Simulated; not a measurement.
## Electron–phonon renormalisation of the gap of CaC2

How does the gap of CaC2 change when the atoms vibrate? The cell was relaxed beforehand at this level; its volume lies 4.2 % under that of the starting entry.

Method: DFT PBEsol, scalar-relativistic, plane waves, PAW.

### 1. The structure

The structure is orthorhombic, space group Immm (No. 71). Conventional cell: a = 3.733 Å, b = 4.844 Å, c = 5.261 Å, α = 90.00°, β = 90.00°, γ = 90.00°. Nearest to Ca lie 8 C at 2.59 to 2.70 Å. C has 1 C at 1.26 Å and 4 Ca at 2.59 to 2.70 Å nearest. Farther neighbours are not listed.

### 2. Tighter thresholds

The runs that follow take small differences, which need a base closer to rest than an ordinary relaxation gives.

The input, input.yaml:

```yaml
crystal:
  lattice:
    - [-1.8665496542, 2.4222254663, 2.6303874498]
    - [1.8665496542, -2.4222254663, 2.6303874498]
    - [1.8665496542, 2.4222254663, -2.6303874498]
  atoms:
    - { symbol: Ca, position: [0.0, 0.0, 0.0] }
    - { symbol: C, position: [0.3703503395, 0.5, 0.8703503395] }
    - { symbol: C, position: [0.6296496605, 0.5, 0.1296496605] }
kpoints:
  mp_grid: { grid: [10, 10, 10] }
hamiltonian:
  xc: pbesol
scf:
  occupations: { method: fixed }
output:
  forces: true
  stress: true
  eigenvalues: true
relax:
  adjacent_minimum: "off"
  f_tol: 0.001
  max_steps: 60
  cell: { stress_tol: 0.01 }
```

Run with:

```console
$ dft run input.yaml --threads 16 --pin off --max-ram 61440MiB --backend cuda --events-out ev --progress --plain --runs-dir out --max-vram 78GiB
```

Numbers of over 12 decimals in the logs are rounded to 6 here.

Log:

```text
Engine: dft, aarch64-unknown-linux-gnu
Pseudopotentials: kind: paw
Pseudopotential: Ca, paw, valence charge 10, recommended cutoff 420 eV (normal), Ca.paw
Pseudopotential: C, paw, valence charge 4, recommended cutoff 420 eV (normal), C.paw
Functional definition: PBEsol
  exchange = pbesol_x
  correlation = pbesol_c
device memory: the entry about to start is reckoned to put 3.5 GiB on a device that reports 164.4 GiB free (of which the cap on the GPU budget leaves the run 78.0 GiB)
GPU FFT provider: cuFFT
GPU libraries: cuBLAS 13.8.1, cuFFT 12.4.0, cuSOLVER 12.3.2
GPU matrix products: emulated (plane waves: as basis.precision tells), large ones in fixed point in workspaces of 1.00 GiB
Crystal: 3 atoms, lattice volume = 47.570 Å³
Basis set: ecut = 420 eV, 927 PW (Γ), exchange–correlation on 54×54×54 points (8 copies of the dense FFT grid, shifted against one another)
Bands: 13, of which v1, the nominal top of the filled ones, is band 9 counted from 1 (8 counted from 0)
Symmetry: 8 space group operations
Space group: Immm (ITA 71), of the structure as read, at distance tolerance 3.6e-5 Å
k-points: 171 of 1000
Non-local potential: Ca, projectors of the file, l = 0: 3, l = 1: 2, l = 2: 2
Non-local potential: C, projectors of the file, l = 0: 2, l = 1: 2, l = 2: 1
PAW form: soft (Blöchl's): semilocal exchange-correlation on the pseudo side does not see the compensation charge
PAW frozen core: Ca, regenerated for the run's functional, and the local potential with it (the file was generated under x = pbe(κ = 0.804, μ = 0.219515), c = pbe(β = 0.066725))
PAW frozen core: C, regenerated for the run's functional, and the local potential with it (the file was generated under x = pbe(κ = 0.804, μ = 0.219515), c = pbe(β = 0.066725))
PAW one-centre angular grid: Ca, 110 points (default); XC on 64 Gauss nodes
PAW one-centre angular grid: C, 110 points (default); XC on 64 Gauss nodes
Initial density: superposition of atomic densities (neutral atoms: chi_scale 0, normalization atom), corrected by the library's trained network
Initial wavefunctions: pseudopotential atomic-orbital guess
GPU buffer pool allocated for 19683 grid points (all kernels)
GPU transforms: local potential and band sums: pruned to the plane-wave sphere, on 27×27×27
Functional: x = pbesol(κ = 0.804, μ = 0.123457), c = pbesol(β = 0.046)
SCF iter   1: F=—  HF=-2286.889911 eV  |F-HF|=—  |Δ(HF+E_count)|=         —  Δρ=6.11e-3  dr2=1.91e-2  ethr=1.77e-3  ⟨swp⟩=4.1  Hψ=12081  notcnv=0  defer=148
preconditioner: auto → none  [insulator: Δε(μ)=2.099 eV  Ē_g=15.181 eV  n_scr=12 (ndim 8)  ℏωp=21.5 eV  f_vac=0.000  ε∞_Penn≈3.0]
SCF iter   2: F=—  HF=-2286.885522 eV  |F-HF|=—  |Δ(HF+E_count)|=   4.39e-3  Δρ=1.47e-3  dr2=9.64e-4  ethr=1.06e-4  ⟨swp⟩=2.1  Hψ=4617  notcnv=0  defer=342
SCF iter   3: F=—  HF=-2286.885847 eV  |F-HF|=—  |Δ(HF+E_count)|=   3.25e-4  Δρ=6.47e-4  dr2=1.68e-4  ethr=5.36e-6  ⟨swp⟩=2.3  Hψ=3974  notcnv=0  defer=341
SCF iter   4: F=—  HF=-2286.885954 eV  |F-HF|=—  |Δ(HF+E_count)|=   1.07e-4  Δρ=2.11e-4  dr2=1.03e-5  ethr=9.33e-7  ⟨swp⟩=2.0  Hψ=3079  notcnv=0  defer=210
SCF iter   5: F=—  HF=-2286.885986 eV  |F-HF|=—  |Δ(HF+E_count)|=   3.18e-5  Δρ=2.10e-5  dr2=2.92e-7  ethr=5.74e-8  ⟨swp⟩=2.2  Hψ=3039  notcnv=0  defer=14
SCF iter   6: F=-2286.885986 eV  HF=-2286.885986 eV  |F-HF|=1.78e-9  |Δ(HF+E_count)|=   1.15e-8  Δρ=4.26e-6  dr2=5.47e-9  ethr=5.56e-10  ⟨swp⟩=7.2  Hψ=13794  notcnv=0
SCF 1 converged in 6 iterations: F = -2286.885986 eV  dr2 = 5.47e-9
  greatest PAW one-centre occupation: 0.996 electrons in one spin orbital (limit 2), on the Ca atom at site 0 (counted from 0), in its partial waves of l = 0
relax step   1: F+E_penalty+E_count = -2286.88598604 eV  Δ(F+E_penalty+E_count) = +0.000e0 eV  max|allowed force component| = 3.335e-4 eV/Å  Δτ_max = 0.0000 Å  P = +0.003 GPa  Ω = 47.570 Å³  (6 SCF iters, dr2 threshold 1.00e-7 eV, accepted)
device memory: the entry about to start is reckoned to put 3.5 GiB on a device that reports 164.3 GiB free (of which the cap on the GPU budget leaves the run 78.0 GiB)
GPU FFT provider: cuFFT
GPU libraries: cuBLAS 13.8.1, cuFFT 12.4.0, cuSOLVER 12.3.2
GPU matrix products: emulated (plane waves: as basis.precision tells), large ones in fixed point in workspaces of 1.00 GiB
Initial density: handed on by an earlier stage of this run
Initial wavefunctions: pseudopotential atomic-orbital guess (no wavefunctions were taken with the density)
GPU buffer pool allocated for 19683 grid points (all kernels)
GPU transforms: local potential and band sums: pruned to the plane-wave sphere, on 27×27×27
iter 1 solved again at ethr=5.30e-7 eV; its pass at ethr=3.10e-3 eV (dr2=9.54e-5 eV) is discarded
SCF iter   1: F=—  HF=-2286.885970 eV  |F-HF|=—  |Δ(HF+E_count)|=         —  Δρ=4.58e-6  dr2=7.59e-9  ethr=5.30e-7  ⟨swp⟩=3.0  Hψ=17891  notcnv=0  defer=335
eigensolver tolerance schedule: the retry pair's looser diagonalisation over-reported the residual by 12564.44 of it (diagonalisation noise at an unbounded share of the residual, at the tolerance the schedule requests for it); recorded, not acted on — ethr = c·dr2/N_el stays at c = 1.0e-1
preconditioner: auto → none  [insulator: Δε(μ)=2.185 eV  Ē_g=15.210 eV  n_scr=12 (ndim 8)  ℏωp=21.5 eV  f_vac=0.000  ε∞_Penn≈3.0]
SCF iter   2: F=—  HF=-2286.885986 eV  |F-HF|=—  |Δ(HF+E_count)|=   1.62e-5  Δρ=1.90e-6  dr2=1.72e-9  ethr=4.22e-11  ⟨swp⟩=3.6  Hψ=4772  notcnv=0  defer=152
SCF iter   3: F=—  HF=-2286.885986 eV  |F-HF|=—  |Δ(HF+E_count)|=  1.79e-10  Δρ=1.05e-6  dr2=1.95e-10  ethr=9.57e-12  ⟨swp⟩=2.0  Hψ=2908  notcnv=0  defer=151
SCF iter   4: F=—  HF=-2286.885986 eV  |F-HF|=—  |Δ(HF+E_count)|=  2.26e-10  Δρ=1.59e-7  dr2=1.12e-11  ethr=1.09e-12  ⟨swp⟩=3.0  Hψ=3762  notcnv=0  defer=152
SCF iter   5: F=-2286.885986 eV  HF=-2286.885986 eV  |F-HF|=0.00e0  |Δ(HF+E_count)|=  9.09e-13  Δρ=4.73e-8  dr2=8.33e-13  ethr=1.00e-12  ⟨swp⟩=7.7  Hψ=15064  notcnv=0
SCF 2 converged in 5 iterations: F = -2286.885986 eV  dr2 = 8.33e-13
relax step   2: F+E_penalty+E_count = -2286.88598604 eV  Δ(F+E_penalty+E_count) = -2.803e-9 eV  max|allowed force component| = 4.830e-4 eV/Å  Δτ_max = 0.0000 Å  P = +0.003 GPa  Ω = 47.570 Å³  stress off target by 9.55e-3 GPa  SCF on the basis re-selected at this cell (its energy is not comparable with the rows above)  (5 SCF iters)
basis re-selected at this cell: Δ(F+E_penalty+E_count) = -2.803e-9 eV, ΔP = +0.000 GPa vs the last step (what re-selecting the basis moved, of the pressure what is left beyond the Pulay correction that the steps carried, after the strain that the cell walked since its last selection, with what the two solves' SCF thresholds leave and, on support functions, any second-order correction that the steps lacked; it is no m [...]
SCF converged after 5 iterations
Free energy (F): -2286.885986 eV
Harris-Foulkes:  -2286.885986 eV  (|F-HF|=0.00e0)
Internal energy: -2286.885986 eV  (E = F + TS)
E sigma→0 (E₀):  -2286.885986 eV
Fermi energy:    4.475376 eV
--- Per-component energies (eV) ---
  E_band       = -150.946130
  E_kinetic    = 450.645292
  E_local      = -962.600812  (includes V_loc(G=0)·N_el)
  E_nonlocal   = 120.875736
  E_hartree    = 302.019610
  E_xc         = -229.462353
  E_vxc        = -286.519880  (∫ρ·V_xc dr)
  E_paw        = -1026.736026  (= ΣΔE_a)
  E_vpaw       = -77.385695  (= ΣTr[D̂ρ^β])
  E_aug_tail   = 0.000008  (compensation charges beyond the density's cutoff)
  E_ewald      = -941.788438
  E_core_change = 0.160995  (= ΣΔE_core)
  E_smearing   = -0.000000  (= −TS)
  E_closure    = 0.000000  (closes the sum)
  Σ components = -2286.885986   (vs F -2286.885986, Δ=0.00e0)
--- Forces (eV/Å), atoms counted from 1 ---
  atom   1  Ca     0.00000000     0.00000000    -0.00000000
  atom   2  C      0.00000000    -0.00048299    -0.00000000
  atom   3  C     -0.00000000     0.00048299     0.00000000
  max |Σ_I F_I| component: 5.42e-20 eV/Å
--- Stress (GPa, compression-positive) ---
        0.009546       0.000000       0.000000
        0.000000      -0.002815      -0.000000
        0.000000      -0.000000       0.002167
  P = ⅓ Tr σ = 0.0030 GPa (0.030 kbar)
--- Band table (eV; the first three rows and the last of 171) ---
  k-point 0: bands = [... 5 lower, 2.1716, 2.2233, 3.9556, 4.2047, 6.6605, 8.0178, 10.1558, 10.4430]
  k-point 1: bands = [... 5 lower, 1.6168, 2.7210, 3.8523, 4.0833, 6.8269, 8.3079, 10.3358, 10.3531]
  k-point 2: bands = [... 5 lower, 1.1610, 3.0458, 3.6447, 3.8662, 7.0891, 8.8470, 10.3267, 10.8218]
  k-point 170: bands = [... 5 lower, 1.0303, 2.2473, 3.3623, 3.5983, 8.8303, 9.3685, 11.2122, 11.9371]
--- Relaxed structure (1 steps of the walk, 1 accepted, 1 SCFs on fresh bases) ---
  F+E_penalty+E_count = -2286.88598604 eV   max|allowed force component| = 4.830e-4 eV/Å   (the final SCF, on the basis selected at the relaxed cell)
  cell:  # Å, volume = 47.5701 Å³
    - [-1.8665496542, 2.4222254663, 2.6303874498]
    - [1.8665496542, -2.4222254663, 2.6303874498]
    - [1.8665496542, 2.4222254663, -2.6303874498]
  atoms:
    - { symbol: Ca, position: [0.0, 0.0, 0.0] }
    - { symbol: C, position: [0.370350, 0.5, 0.8703503395] }
    - { symbol: C, position: [0.6296496605, 0.5, 0.129650] }
```

Wall time 2.7 s (1 × NVIDIA GB200 with 16 threads of Arm Neoverse V2, shared host); peak memory 0.91 GiB.

Little changed from the start: no atom moved by 0.005 Å and no cell edge by 0.1 %.

Numbers from this step:

```
free energy                         : -2286.8860 eV
pressure                            : 0.002966 GPa
energy per atom                     : -762.2953 eV
volume per atom                     : 15.86 Å³/atom
VBM k                               : 0.2, -0.3000, 0.3
CBM k                               : 0, 0, 0
gap on the ground-state mesh        : 2.185 eV
direct gap on the ground-state mesh : 2.456 eV
```

### 3. Curvature at the band edges

The curvature is taken from levels at small steps around each extremum, in 13 directions and at two step lengths.

input.yaml, the sections that differ from step 2:

```yaml
scf:
  occupations: { method: gaussian, width: 0.01 }
  n_extra_bands: 9
output:
  eigenvalues: true
  eigenstates:
    kpoints:
      - [0.0, 0.0, 0.0]
      - [-0.002376565, 0.002376565, 0.002376565]
      - [0.003084073, -0.003084073, 0.003084073]
      - [0.003349113, 0.003349113, -0.003349113]
      - [0.000500284, -0.000500284, 0.003861254]
      - [-0.003861254, 0.003861254, -0.000500284]
      - [0.000687696, 0.004048666, -0.000687696]
      - [-0.004048666, -0.000687696, 0.004048666]
      [... 204 more points cut here ...]
checkpoint:
  read: start.run
  write: ck
  compress: false
  write_wavefunctions: false
  write_every: 100000
# crystal, kpoints, hamiltonian: as in step 2
# relax: removed
```

Log:

```text
Warning: checkpoint.read: basis.xc_grid differs: saved 2, current 1 (points along each axis for each point of the dense box; where the key is left out runs that use forces, runs that use the stress, dielectric runs by a finite field, finite-displacement phonons, runs of phonons.displacement_patterns under a GGA or a meta-GGA, phonons by method: dfpt, dielectric runs by the response, runs on support functions, runs on [...]
[...]
GPU FFT provider: cuFFT
GPU libraries: cuBLAS 13.8.1, cuFFT 12.4.0, cuSOLVER 12.3.2
[...]
Crystal: 3 atoms, lattice volume = 47.570 Å³
Basis set: ecut = 420 eV, 927 PW (Γ)
Bands: 18, of which v1, the nominal top of the filled ones, is band 9 counted from 1 (8 counted from 0)
Symmetry: 8 space group operations
[...]
k-points: 171 of 1000
[...]
GPU buffer pool allocated for 19683 grid points (all kernels)
[...]
SCF iter   6: F=-2286.885993 eV  HF=-2286.885993 eV  |F-HF|=0.00e0  |Δ(HF+E_count)|=  1.36e-12  Δρ=3.68e-8  dr2=4.03e-13  ethr=1.00e-12  ⟨swp⟩=1.0  Hψ=6847  notcnv=0
SCF 1 converged in 6 iterations: F = -2286.885993 eV  dr2 = 4.03e-13
[...]
NSCF: frozen V_eff on 212 k-points, pencils in batches of 32, up to order 84
SCF converged after 6 iterations
Free energy (F): -2286.885993 eV
[...]
Internal energy: -2286.885993 eV  (E = F + TS)
E sigma→0 (E₀):  -2286.885993 eV
Fermi energy:    5.567953 eV
[...]
--- Band table (eV; the first three rows and the last of 171) ---
  k-point 0: bands = [... 5 lower, 2.1716, 2.2233, 3.9556, 4.2047, 6.6605, 8.0178, 10.1558, 10.4430, ... 5 higher]
  k-point 1: bands = [... 5 lower, 1.6168, 2.7210, 3.8523, 4.0833, 6.8269, 8.3079, 10.3358, 10.3531, ... 5 higher]
  k-point 2: bands = [... 5 lower, 1.1610, 3.0458, 3.6447, 3.8662, 7.0891, 8.8470, 10.3267, 10.8218, ... 5 higher]
  k-point 170: bands = [... 5 lower, 1.0303, 2.2473, 3.3623, 3.5983, 8.8303, 9.3685, 11.2122, 11.9371, ... 5 higher]
```

The job ended after 1.9 s (1 × NVIDIA GB200 with 16 threads; peak memory 0.93 GiB).

This step gave:

- gap: 2.152 eV
- least direct gap at the extrema: 2.456 eV

Principal masses from central differences at 0.008 and 0.03 1/Å; none where several bands meet, where no mass tensor could be fitted or where the gap at the point is too small for a parabola. Band extrema:

| band | point | k1 | k2 | k3 | valleys in the zone | degeneracy | E - E_VBM (eV) | direct gap there (eV) | m1 (m_e) | m2 (m_e) | m3 (m_e) | DOS mass of one valley (m_e) | conductivity mass (m_e) | non-parabolicity (1/eV) |
| --- | --- | --- | --- | --- | --- | --- | --- | --- | --- | --- | --- | --- | --- | --- |
| conduction | (0,0,0) | 0 | 0 | 0 | 1 | 1 | 2.152 | 2.456 | 0.385 | 0.574 | 1.35 | 0.668 | 0.59 | - |
| conduction | (0,0,-0.5) | 0 | 0 | -0.5 | 2 | 1 | 2.433 | 3.229 | 0.382 | 0.393 | 2.58 | 0.729 | 0.541 | - |
| valence | (0.27,-0.27,0.27) | 0.2656 | -0.2656 | 0.2656 | 2 | 1 | 0 | 4.249 | 0.484 | 1.95 | 3.02 | 1.42 | 1.03 | - |
| valence | (0,0,0) | 0 | 0 | 0 | 1 | 1 | -0.3037 | 2.456 | 0.88 | 1.52 | 1.98 | 1.38 | 1.31 | - |

Cartesian directions of the cell. Directional masses, by row:

| band | point | branch from the edge | offset from the edge (eV) | m along 100 (m_e) | m along 010 (m_e) | m along 001 (m_e) | m along 110 (m_e) | m along 101 (m_e) | m along 011 (m_e) | m along 111 (m_e) |
| --- | --- | --- | --- | --- | --- | --- | --- | --- | --- | --- |
| conduction | (0,0,0) | 1 | 0 | 1.34 | 0.574 | 0.385 | 0.807 | 0.598 | 0.461 | 0.59 |
| conduction | (0,0,-0.5) | 1 | 0 | 0.754 | 0.625 | 0.383 | 2.57 | 0.507 | 0.474 | 0.873 |
| valence | (0.27,-0.27,0.27) | 1 | 0 | 1.83 | 0.453 | 2.68 | 0.809 | 2.12 | 0.879 | 1.06 |
| valence | (0,0,0) | 1 | 0 | 1.52 | 0.889 | 2.03 | 1.12 | 1.73 | 1.2 | 1.3 |

The refined gap is 2.152 eV, 33 meV under the value on the ground-state mesh, which misses an extremum.

(Part 1 of 4 ends here.)

[Launcher and loader lines and one remark on files are left out of these logs.]

[Logs are printed without paths, hosts, clocks, repeated set-up lines and the standing remarks that a program may print on its own settings, such as how far it seeks lower states.]

[Hosts, paths, dates, database ids (printed as entryN), source tags and the programs' standing remarks are cut or masked in the printed files.]
